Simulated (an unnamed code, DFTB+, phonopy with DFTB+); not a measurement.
# LiPb (Pm-3m): cheap methods against DFT phonons

What does a cheap method lose on the vibrations of LiPb (Pm-3m)?

Main program and level: unnamed code; DFT PBEsol, scalar-relativistic, plane waves, PAW (first level).

The database entry behind the starting cell is an old determination (1941), so it need not match the best structure at ambient conditions.

## (1) The starting structure

The structure is cubic, space group Pm-3m (No. 221). The conventional cell has a = 3.522 Å, b = 3.522 Å, c = 3.522 Å, α = 90.00°, β = 90.00°, γ = 90.00°. Nearest to Li lie 8 Pb at 3.05 Å. Nearest to Pb lie 8 Li at 3.05 Å. Farther neighbours are not listed.

## (2) A first look

A cheap run with smearing and empty bands tells whether the crystal has a gap, which sets the smearing width and the k meshes later on.

input.yaml

```yaml
crystal:
  lattice:
    - [3.522, 0.0, 0.0]
    - [0.0, 3.522, 0.0]
    - [0.0, 0.0, 3.522]
  atoms:
    - { symbol: Li, position: [0.5, 0.5, 0.5] }
    - { symbol: Pb, position: [0.0, 0.0, 0.0] }
kpoints:
  mp_grid: { grid: [6, 6, 6] }
hamiltonian:
  xc: pbesol
scf:
  occupations: { method: gaussian, width: 0.1 }
output:
  forces: true
  stress: true
  eigenvalues: true
```

Run with:

```bash
dft run input.yaml --threads 2 --pin off --max-ram 5120MiB --backend cpu --events-out ev --progress --plain --runs-dir out
```

Numbers of over 12 decimals in the logs are rounded to 6 here.

Log:

```text
Engine: dft, x86_64-unknown-linux-gnu
Pseudopotentials: kind: paw
Pseudopotential: Li, paw, valence charge 3, recommended cutoff 420 eV (normal), Li.paw
Pseudopotential: Pb, paw, valence charge 14, recommended cutoff 420 eV (normal), Pb.paw
Functional definition: PBEsol
  exchange = pbesol_x
  correlation = pbesol_c
Crystal: 2 atoms, lattice volume = 43.689 Å³
Basis set: ecut = 420 eV, 847 PW (Γ), exchange–correlation on 48×48×48 points (8 copies of the dense FFT grid, shifted against one another)
Bands: 13, of which v1, the nominal top of the filled ones, is band 9 counted from 1 (8 counted from 0)
Symmetry: 48 space group operations
Space group: Pm-3m (ITA 221), of the structure as read, at distance tolerance 3.5e-5 Å
k-points: 20 of 216
Non-local potential: Li, projectors of the file, l = 0: 3, l = 1: 2, l = 2: 1
Non-local potential: Pb, projectors of the file, l = 0: 2, l = 1: 2, l = 2: 2, l = 3: 2
[...]
E_ewald      = -1326.731093
  E_core_change = 0.062117  (= ΣΔE_core)
  E_smearing   = -0.005986  (= −TS)
  E_closure    = 0.000000  (closes the sum)
  Σ components = -11958.560245   (vs F -11958.560245, Δ=0.00e0)
--- Forces (eV/Å), atoms counted from 1 ---
  atom   1  Li     0.00000000     0.00000000     0.00000000
  atom   2  Pb    -0.00000000     0.00000000    -0.00000000
  max |Σ_I F_I| component: 1.92e-30 eV/Å
--- Stress (GPa, compression-positive) ---
       -0.571410      -0.000000       0.000000
       -0.000000      -0.571410       0.000000
        0.000000       0.000000      -0.571410
  P = ⅓ Tr σ = -0.5714 GPa (-5.714 kbar)
--- Band table (eV; the first three rows and the last of 20) ---
  k-point 0: bands = [... 5 lower, -8.3155, -2.3002, 10.5595, 10.5595, 10.5595, 13.8363, 14.7517, 14.7517]
  k-point 1: bands = [... 5 lower, -8.3137, -2.0239, 8.2684, 10.9424, 10.9424, 14.0935, 14.9876, 17.3181]
  k-point 2: bands = [... 5 lower, -8.3102, -1.2930, 5.5086, 11.9887, 11.9887, 14.2196, 15.6864, 17.1208]
  k-point 19: bands = [... 5 lower, -8.1820, 2.5744, 7.6625, 7.6625, 7.6625, 10.7837, 10.7837, 10.7837]
[key lines of the parts left out:]
SCF converged after 7 iterations
Free energy (F): -11958.560245 eV
Fermi energy:    8.499185 eV
```

It took 0.65 s on 2 threads of Intel Xeon Platinum 8488C (Sapphire Rapids), shared host; peak memory 0.35 GiB; 1 s of CPU time.

Numbers from this step:

```
pressure          : -0.5714 GPa
volume per atom   : 21.84 Å³
gap on the k-mesh : 0 eV
```

No gap opens on this mesh, so smearing is kept; the start stands at -0.57 GPa.

## (3) Relaxation

Harmonic phonons need atoms free of forces, and the cell at zero pressure is wanted, so the reference level first brings cell and atoms to rest.

input.yaml, the sections that differ from step 2:

```yaml
kpoints:
  mp_grid: { grid: [10, 10, 10] }
relax:
  adjacent_minimum: "off"
  f_tol: 0.005
  max_steps: 80
  cell: { stress_tol: 0.05 }
# crystal, hamiltonian, scf, output: as in step 2
```

Log:

```text
[...]
Crystal: 2 atoms, lattice volume = 43.689 Å³
Basis set: ecut = 420 eV, 847 PW (Γ), exchange–correlation on 48×48×48 points (8 copies of the dense FFT grid, shifted against one another)
Bands: 13, of which v1, the nominal top of the filled ones, is band 9 counted from 1 (8 counted from 0)
Symmetry: 48 space group operations
[...]
k-points: 56 of 1000
[...]
SCF iter   1: F=—  HF=-11958.538869 eV  |F-HF|=—  |Δ(HF+E_count)|=         —  Δρ=2.04e-3  dr2=1.07e-3  ethr=1.77e-3  ⟨swp⟩=6.1  Hψ=4173  notcnv=0
[...]
SCF iter   7: F=-11958.537165 eV  HF=-11958.537165 eV  |F-HF|=2.02e-8  |Δ(HF+E_count)|=   1.15e-7  Δρ=4.46e-6  dr2=1.98e-8  ethr=5.88e-10  ⟨swp⟩=6.6  Hψ=3037  notcnv=0
SCF 1 converged in 7 iterations: F = -11958.537165 eV  dr2 = 1.98e-8
[...]
relax step   1: F+E_penalty+E_count = -11958.53716462 eV  Δ(F+E_penalty+E_count) = +0.000e0 eV  max|allowed force component| = 9.401e-30 eV/Å  Δτ_max = 0.0000 Å  P = -0.441 GPa  Ω = 43.689 Å³  (7 SCF iters, dr2 threshold 1.00e-7 eV, accepted)
[...]
relax step   2: F+E_penalty+E_count = -11958.53790147 eV  Δ(F+E_penalty+E_count) = -7.369e-4 eV  max|allowed force component| = 2.794e-31 eV/Å  Δτ_max = 0.0000 Å  P = +0.140 GPa  Ω = 42.994 Å³  energy of the carried Pulay correction = +6.484e-5 eV  (4 SCF iters, dr2 threshold 2.00e-7 eV, accepted)
[...]
relax step   4: F+E_penalty+E_count = -11958.53790985 eV  Δ(F+E_penalty+E_count) = +4.649e-5 eV  max|allowed force component| = 2.695e-30 eV/Å  Δτ_max = 0.0000 Å  P = -0.003 GPa  Ω = 43.160 Å³  stress off target by 3.41e-3 GPa  SCF on the basis re-selected at this cell (its energy is not comparable with the rows above)  (4 SCF iters)
basis re-selected at this cell: Δ(F+E_penalty+E_count) = +4.649e-5 eV, ΔP = -0.000 GPa vs the last step (what re-selecting the basis moved, of the pressure what is left beyond the Pulay correction that the steps carried, after the strain that the cell walked since its last selection, with what the two solves' SCF thresholds leave and, on support functions, any second-order correction that the steps lacked; it is no m [...]
SCF converged after 4 iterations
Free energy (F): -11958.537910 eV
[...]
Internal energy: -11958.535281 eV  (E = F + TS)
E sigma→0 (E₀):  -11958.536596 eV
Entropy (-TS):   -0.002629 eV (-1.314 meV/atom)
Fermi energy:    8.379622 eV
[...]
--- Stress (GPa, compression-positive) ---
       -0.003414       0.000000       0.000000
        0.000000      -0.003414       0.000000
        0.000000       0.000000      -0.003414
  P = ⅓ Tr σ = -0.0034 GPa (-0.034 kbar)
--- Band table (eV; the first three rows and the last of 56) ---
  k-point 0: bands = [... 5 lower, -8.1834, -2.2237, 10.7162, 10.7162, 10.7162, 14.0930, 14.9299, 14.9299]
  k-point 1: bands = [... 5 lower, -8.1827, -2.1217, 9.6223, 10.8576, 10.8576, 14.2724, 15.0146, 16.0421]
  k-point 2: bands = [... 5 lower, -8.1808, -1.8240, 7.7987, 11.2704, 11.2704, 14.3519, 15.2684, 18.2824]
  k-point 55: bands = [... 5 lower, -8.0464, 2.7537, 7.7900, 7.7900, 7.7900, 10.9305, 10.9305, 10.9305]
--- Relaxed structure (3 steps of the walk, 3 accepted, 1 SCFs on fresh bases) ---
  F+E_penalty+E_count = -11958.53790985 eV   max|allowed force component| = 2.695e-30 eV/Å   (the final SCF, on the basis selected at the relaxed cell)
  cell:  # Å, volume = 43.1595 Å³
    - [3.507725, 0, 0]
    - [0, 3.507725, 0.0]
    - [0, 0.0, 3.507725]
  atoms:
    - { symbol: Li, position: [0.500000, 0.500000, 0.500000] }
    - { symbol: Pb, position: [0, 0, 0] }
```

Elapsed: 4.9 s, on 2 threads; peak memory 0.4 GiB; 9 s of CPU time.

Step by step:

| step | energy less that of the first step (eV) | largest force component (eV/Å) | pressure (GPa) | volume (Å³) |
| --- | --- | --- | --- | --- |
| 1 | 0.0000 | 0.0000 | -0.44 | 43.69 |
| 2 | -0.0007 | 0.0000 | 0.14 | 42.99 |
| 3 | -0.0008 | 0.0000 | 0.00 | 43.16 |
| 4* | -0.0007 | 0.0000 | 0.00 | 43.16 |

Relaxation steps marked * repeat the geometry before them on a plane-wave basis chosen anew for their cell, so energy and pressure can jump there.

Forces are held to the 48 operations that the run works with; a distortion that breaks them can't arise in this run.

| conventional cell, symmetrised | before | after | change |
| --- | --- | --- | --- |
| a (Å) | 3.522 | 3.508 | -0.4 % |
| b (Å) | 3.522 | 3.508 | -0.4 % |
| c (Å) | 3.522 | 3.508 | -0.4 % |
| volume (Å³/atom) | 21.84 | 21.58 | -1.2 % |

The relaxed structure:

```
Li Pb
1.0
     3.50772    0.00000    0.00000
     0.00000    3.50772    0.00000
     0.00000    0.00000    3.50772
Li Pb
1 1
Direct
  0.50000 0.50000 0.50000
  0.00000 0.00000 0.00000
```

Worked out from the results:

| Property | Result |
| --- | --- |
| pressure | -0.003414 GPa |
| volume per atom | 21.58 Å³ |

## (4) Tight relaxation

Linear response wants forces and stress near zero, so the relaxation is tightened. Mesh or smearing change with it, which can move the cell a little.

input.yaml

```yaml
crystal:
  lattice:
    - [3.5077246386, 0.0, 0.0]
    - [0.0, 3.5077246386, 0.0]
    - [0.0, 0.0, 3.5077246386]
  atoms:
    - { symbol: Li, position: [0.5, 0.5, 0.5] }
    - { symbol: Pb, position: [0.0, 0.0, 0.0] }
kpoints:
  mp_grid: { grid: [12, 12, 12] }
hamiltonian:
  xc: pbesol
scf:
  occupations: { method: methfessel_paxton, width: 0.15 }
output:
  forces: true
  stress: true
  eigenvalues: true
relax:
  adjacent_minimum: "off"
  f_tol: 0.001
  max_steps: 60
  cell: { stress_tol: 0.01 }
```

Log:

```text
[...]
Crystal: 2 atoms, lattice volume = 43.160 Å³
Basis set: ecut = 420 eV, 847 PW (Γ), exchange–correlation on 48×48×48 points (8 copies of the dense FFT grid, shifted against one another)
Bands: 13, of which v1, the nominal top of the filled ones, is band 9 counted from 1 (8 counted from 0)
Symmetry: 48 space group operations
[...]
k-points: 84 of 1728
[...]
SCF iter   1: F=—  HF=-11958.519993 eV  |F-HF|=—  |Δ(HF+E_count)|=         —  Δρ=2.15e-3  dr2=1.17e-3  ethr=1.77e-3  ⟨swp⟩=5.9  Hψ=6198  notcnv=0
[...]
SCF iter   7: F=-11958.518342 eV  HF=-11958.518342 eV  |F-HF|=2.43e-8  |Δ(HF+E_count)|=   1.44e-7  S|Δr|=    0.00e0  Δρ=4.94e-6  dr2=2.42e-8  ethr=5.88e-10  ⟨swp⟩=6.5  Hψ=4613  notcnv=0
SCF 1 converged in 7 iterations: F = -11958.518342 eV  dr2 = 2.42e-8
[...]
relax step   1: F+E_penalty+E_count = -11958.51834228 eV  Δ(F+E_penalty+E_count) = +0.000e0 eV  max|allowed force component| = 3.517e-30 eV/Å  Δτ_max = 0.0000 Å  P = +0.230 GPa  Ω = 43.160 Å³  (7 SCF iters, dr2 threshold 1.00e-7 eV, accepted)
[...]
relax step   2: F+E_penalty+E_count = -11958.51847969 eV  Δ(F+E_penalty+E_count) = -1.374e-4 eV  max|allowed force component| = 9.401e-31 eV/Å  Δτ_max = 0.0000 Å  P = -0.076 GPa  Ω = 43.520 Å³  energy of the carried Pulay correction = -3.355e-5 eV  (4 SCF iters, dr2 threshold 1.32e-7 eV, accepted)
[...]
relax step   4: F+E_penalty+E_count = -11958.51853548 eV  Δ(F+E_penalty+E_count) = -2.606e-5 eV  max|allowed force component| = 3.369e-31 eV/Å  Δτ_max = 0.0000 Å  P = -0.001 GPa  Ω = 43.430 Å³  stress off target by 8.37e-4 GPa  SCF on the basis re-selected at this cell (its energy is not comparable with the rows above)  (7 SCF iters)
basis re-selected at this cell: Δ(F+E_penalty+E_count) = -2.606e-5 eV, ΔP = +0.000 GPa vs the last step (what re-selecting the basis moved, of the pressure what is left beyond the Pulay correction that the steps carried, after the strain that the cell walked since its last selection, with what the two solves' SCF thresholds leave and, on support functions, any second-order correction that the steps lacked; it is no m [...]
SCF converged after 7 iterations
Stability not checked: this state was not tested for a lower state beside it, because cold or Methfessel-Paxton smearing, or corrected tetrahedra, fill the levels in a way that the test cannot read (fill_not_monotonic; see scf.lower_state_search)
Free energy (F): -11958.518535 eV
[...]
Internal energy: -11958.518776 eV  (E = F + TS)
E sigma→0 (E₀):  -11958.518596 eV
Entropy (-TS):   0.000240 eV (0.120 meV/atom)
Fermi energy:    8.376023 eV
[...]
--- Stress (GPa, compression-positive) ---
       -0.000837      -0.000000      -0.000000
       -0.000000      -0.000837      -0.000000
       -0.000000      -0.000000      -0.000837
  P = ⅓ Tr σ = -0.0008 GPa (-0.008 kbar)
--- Band table (eV; the first three rows and the last of 84) ---
  k-point 0: bands = [... 5 lower, -8.2496, -2.2631, 10.6357, 10.6357, 10.6357, 13.9611, 14.8379, 14.8379]
  k-point 1: bands = [... 5 lower, -8.2491, -2.1927, 9.8230, 10.7334, 10.7334, 14.1232, 14.8968, 15.6272]
  k-point 2: bands = [... 5 lower, -8.2478, -1.9850, 8.3375, 11.0211, 11.0211, 14.2082, 15.0734, 17.4175]
  k-point 83: bands = [... 5 lower, -8.1146, 2.6613, 7.7242, 7.7242, 7.7242, 10.8550, 10.8550, 10.8550]
--- Relaxed structure (3 steps of the walk, 3 accepted, 1 SCFs on fresh bases) ---
[...]
cell:  # Å, volume = 43.4303 Å³
    - [3.515046, 0, 0]
    - [0, 3.515046, 0]
    - [0, 0, 3.515046]
  atoms:
    - { symbol: Li, position: [0.5, 0.5, 0.5] }
    - { symbol: Pb, position: [0, 0, 0] }
```

Wall time 7.3 s (2 threads); peak memory 0.42 GiB; 14 s of CPU time.

The steps of the relaxation:

```
step  energy less that of the first step (eV)  largest force component (eV/Å)  pressure (GPa)  volume (Å³)
   1                                   0.0000                          0.0000            0.23        43.16
   2                                  -0.0001                          0.0000           -0.08        43.52
   3                                  -0.0002                          0.0000            0.00        43.43
  4*                                  -0.0002                          0.0000            0.00        43.43
```

Relaxation steps marked * repeat the geometry before them on a plane-wave basis chosen anew for their cell, so energy and pressure can jump there.

Forces are held to the 48 operations that the run works with; a distortion that breaks them can't arise in this run.

| conventional cell, symmetrised | before | after | change |
| --- | --- | --- | --- |
| a (Å) | 3.508 | 3.515 | +0.2 % |
| b (Å) | 3.508 | 3.515 | +0.2 % |
| c (Å) | 3.508 | 3.515 | +0.2 % |
| volume (Å³/atom) | 21.58 | 21.72 | +0.6 % |

The relaxed structure:

```xyz
2
Lattice="3.5150 0.0000 0.0000 0.0000 3.5150 0.0000 0.0000 0.0000 3.5150" Properties=species:S:1:pos:R:3 pbc="T T T"
Li    1.7575    1.7575    1.7575
Pb    0.0000    0.0000    0.0000
```

Numbers from this step:

| Item | Value |
| --- | --- |
| pressure | -8.37e-4 GPa |
| volume per atom | 21.72 Å³ |

The pressure is down to 8.4e-4 GPa, small enough for phonons.

## (5) Reference phonons by linear response

Linear response needs no supercell and no finite shift, so it serves as the reference.

input.yaml

```yaml
crystal:
  lattice:
    - [3.5150464433, 0.0, 0.0]
    - [0.0, 3.5150464433, 0.0]
    - [0.0, 0.0, 3.5150464433]
  atoms:
    - { symbol: Li, position: [0.5, 0.5, 0.5] }
    - { symbol: Pb, position: [0.0, 0.0, 0.0] }
kpoints:
  mp_grid: { grid: [12, 12, 12] }
hamiltonian:
  xc: pbesol
scf:
  occupations: { method: methfessel_paxton, width: 0.15 }
output:
  eigenvalues: true
phonons:
  method: dfpt
  qmesh: [3, 3, 3]
  temperatures: { t_max: 1000, t_step: 50 }
  qpath:
    path:
      - [[0.0, 0.0, 0.0], [0.0, 0.5, 0.0], [0.5, 0.5, 0.0], [0.0, 0.0, 0.0], [0.5, 0.5, 0.5], [0.0, 0.5, 0.0]]
      - [[0.5, 0.5, 0.5], [0.5, 0.5, 0.0]]
    npoints: 12
```

Log:

```text
[...]
Crystal: 2 atoms, lattice volume = 43.430 Å³
Basis set: ecut = 420 eV, 847 PW (Γ), exchange–correlation on 48×48×48 points (8 copies of the dense FFT grid, shifted against one another)
Bands: 13, of which v1, the nominal top of the filled ones, is band 9 counted from 1 (8 counted from 0)
Symmetry: 48 space group operations
k-points: 84 of 1728
[...]
SCF iter   1: F=—  HF=-11958.520187 eV  |F-HF|=—  |Δ(HF+E_count)|=         —  Δρ=2.12e-3  dr2=1.15e-3  ethr=1.77e-3  ⟨swp⟩=5.9  Hψ=6172  notcnv=0
[...]
SCF iter   9: F=-11958.518535 eV  HF=-11958.518535 eV  |F-HF|=1.27e-11  |Δ(HF+E_count)|=  2.22e-10  S|Δr|=    0.00e0  Δρ=3.57e-8  dr2=1.18e-12  ethr=1.00e-12  ⟨swp⟩=6.2  Hψ=5644  notcnv=0
SCF 1 converged in 9 iterations: F = -11958.518535 eV  dr2 = 1.18e-12
[...]
phonons: the bands overlap, so this run is a metal and interpolates without the dipole-dipole term. If the crystal is really an insulator or semiconductor, its LO-TO splitting is missing
NSCF: frozen V_eff on 84 k-points
[...]
DFPT response loops at q = (0, 0, 0) (fractional): preconditioner auto → Kerker (q_TF=auto, 2.333 Å⁻¹) (partly filled bands, converged f_vac=0.000); β = 1.00, the filter's whole step (`scf.mixing.beta` (0.50) is not read by the response loops under this deck's `scf.mixing.preconditioner`; to damp them name `kerker` or `kerker_dos`, under which they read `scf.mixing.beta`, and type it under 1.00, their step now; both keys bind the ground state too); Broyden in place of MSR1
[...]
SCF converged after 9 iterations
[...]
Free energy (F): -11958.518535 eV
[...]
Internal energy: -11958.518776 eV  (E = F + TS)
E sigma→0 (E₀):  -11958.518596 eV
Entropy (-TS):   0.000240 eV (0.120 meV/atom)
Fermi energy:    8.376024 eV
[...]
--- Band table (eV; the first three rows and the last of 84) ---
  k-point 0: bands = [... 5 lower, -8.2496, -2.2631, 10.6357, 10.6357, 10.6357, 13.9611, 14.8379, 14.8379]
  k-point 1: bands = [... 5 lower, -8.2491, -2.1927, 9.8230, 10.7334, 10.7334, 14.1232, 14.8968, 15.6272]
  k-point 2: bands = [... 5 lower, -8.2477, -1.9850, 8.3375, 11.0211, 11.0211, 14.2082, 15.0734, 17.4175]
  k-point 83: bands = [... 5 lower, -8.1146, 2.6613, 7.7242, 7.7242, 7.7242, 10.8550, 10.8550, 10.8550]
--- Phonons (Γ-DFPT): 2 representative perturbations + reference (Σ response iterations 6) ---
  ASR residual: 1.035e-5 → 0.000e0 eV/Å²; symmetrization residual: 1.028e-6 eV/Å²
  ASR residual per site (eV/Å²): 7.80e-6 1.03e-5
  Γ frequencies (cm⁻¹): 0.00 0.00 0.00 256.52 256.52 256.52
--- Phonons (arbitrary-q DFPT): 4 irreducible q on the 3×3×3 mesh ---
  q = [0.0000, 0.0000, 0.0000] (star 1, of the zone-centre solve; hermiticity 1.27e-6, symmetrization 8.21e-12): -0.00 -0.00 0.00 256.52 256.52 256.52
  q = [0.0000, 0.0000, 0.3333] (star 6, 4 solved perturbations in 1848 linear systems a pass and spin channel, the states on 588 of 1728 k-point pairs; hermiticity 4.78e-7, symmetrization 2.59e-11): 42.51 42.51 60.60 240.63 240.63 260.58
[...]
q = [0.3333, 0.3333, 0.3333] (star 8, 2 solved perturbations on 936 of 1728 k-point pairs; hermiticity 7.11e-8, symmetrization 1.69e-12): 61.10 61.10 63.47 242.21 242.21 264.07
  sum rule: each row above includes the acoustic sum rule's correction from the zone centre's row sums; it moved no ω² by more than (0.55 cm⁻¹)²
  mesh force constants: q→R imaginary residual 1.48e-16; ASR residual 1.035e-5 → 0.000e0 eV/Å²; symmetrization residual 2.665e-15 eV/Å²
  interpolated dispersion: 74 rows × 6 modes
  density of states and harmonic sums: on the 18×18×18 q-mesh, interpolated from the force constants of a 3×3×3 supercell (no non-analytic term)
  largest difference from the sums on the solved wave vectors: F 3.43e-2 eV, S 4.23e-5 and C_V 7.94e-6 eV/K
  zero-point energy: 0.056270 eV/cell   skipped modes (ω ≤ 0): 9, of them read as no rigid motion or as one in doubt: 6 (1.852e-2 modes/cell left out, lowest -9.95 cm⁻¹)   left out of the sums: 3.17e-3 of the cell's modes: C_V's classical limit lies that fraction below 3 k_B per atom; for a crystal, a wire or a layer, F and S can be off by more, and a phonons.interpolated_qmesh denser along its periods is the remedy for the sampling
```

Wall time 2.7 min (2 threads); peak memory 1.5 GiB; 5.4 min of CPU time.

Numbers from this step:

| Item | Value |
| --- | --- |
| sum-rule residual before enforcement | 1.03e-5 eV/Å² |
| lowest frequency on the path | -10.34 cm⁻¹ |
| share of modes beyond 3i cm⁻¹ on the dense interpolated mesh | 0.002 |
| highest optical zone-centre mode (no LO-TO term) | 256.5 cm⁻¹ |
| lowest optical zone-centre mode | 256.5 cm⁻¹ |
| lowest mode on the q mesh (acoustic ones at the zone centre apart) | 31.17 cm⁻¹ |

Frequencies (cm⁻¹) at each irreducible wavevector; negative means imaginary. Frequencies by wavevector:

```
       q (fractions)  star  mode 1  mode 2  mode 3  mode 4  mode 5  mode 6
               0 0 0     1       0       0       0   256.5   256.5   256.5
          0 0 0.3333     6   42.51   42.51    60.6   240.6   240.6   260.6
     0 0.3333 0.3333    12   31.17   50.36   63.18   250.5   250.9   264.1
0.3333 0.3333 0.3333     8    61.1    61.1   63.47   242.2   242.2   264.1
```

No LO-TO term; unit eigenvectors of the mass-weighted matrix. Modes at Γ, with each element's share of the kinetic energy:

| mode | frequency (cm⁻¹) | symmetry | Li % | Pb % |
| --- | --- | --- | --- | --- |
| 1 | 0.0 | T1u | 3 | 97 |
| 2 | 0.0 | T1u | 3 | 97 |
| 3 | 0.0 | T1u | 3 | 97 |
| 4 | 256.5 | T1u | 97 | 3 |
| 5 | 256.5 | T1u | 97 | 3 |
| 6 | 256.5 | T1u | 97 | 3 |

Displacements in mode 6 (256.5 cm⁻¹), the largest set to 1:
```
Li1  0.00  0.00  1.00
Pb2  0.00  0.00 -0.03
```

The lowest mode on the 3×3×3 mesh, acoustic ones at Γ apart, lies at 31 cm⁻¹. Between the solved points the interpolation dips to 10i cm⁻¹, which a larger supercell would have to confirm.

[end of part 1 of 3]

[Host names and launcher messages were left out of these logs when they were recorded.]

[Logs are printed without paths, hosts, clocks, repeated set-up lines and the standing remarks that a program may print on its own settings, such as how far it seeks lower states.]

[Hosts, paths, dates, database ids (printed as entryN), source tags and the programs' standing remarks are cut or masked in the printed files.]
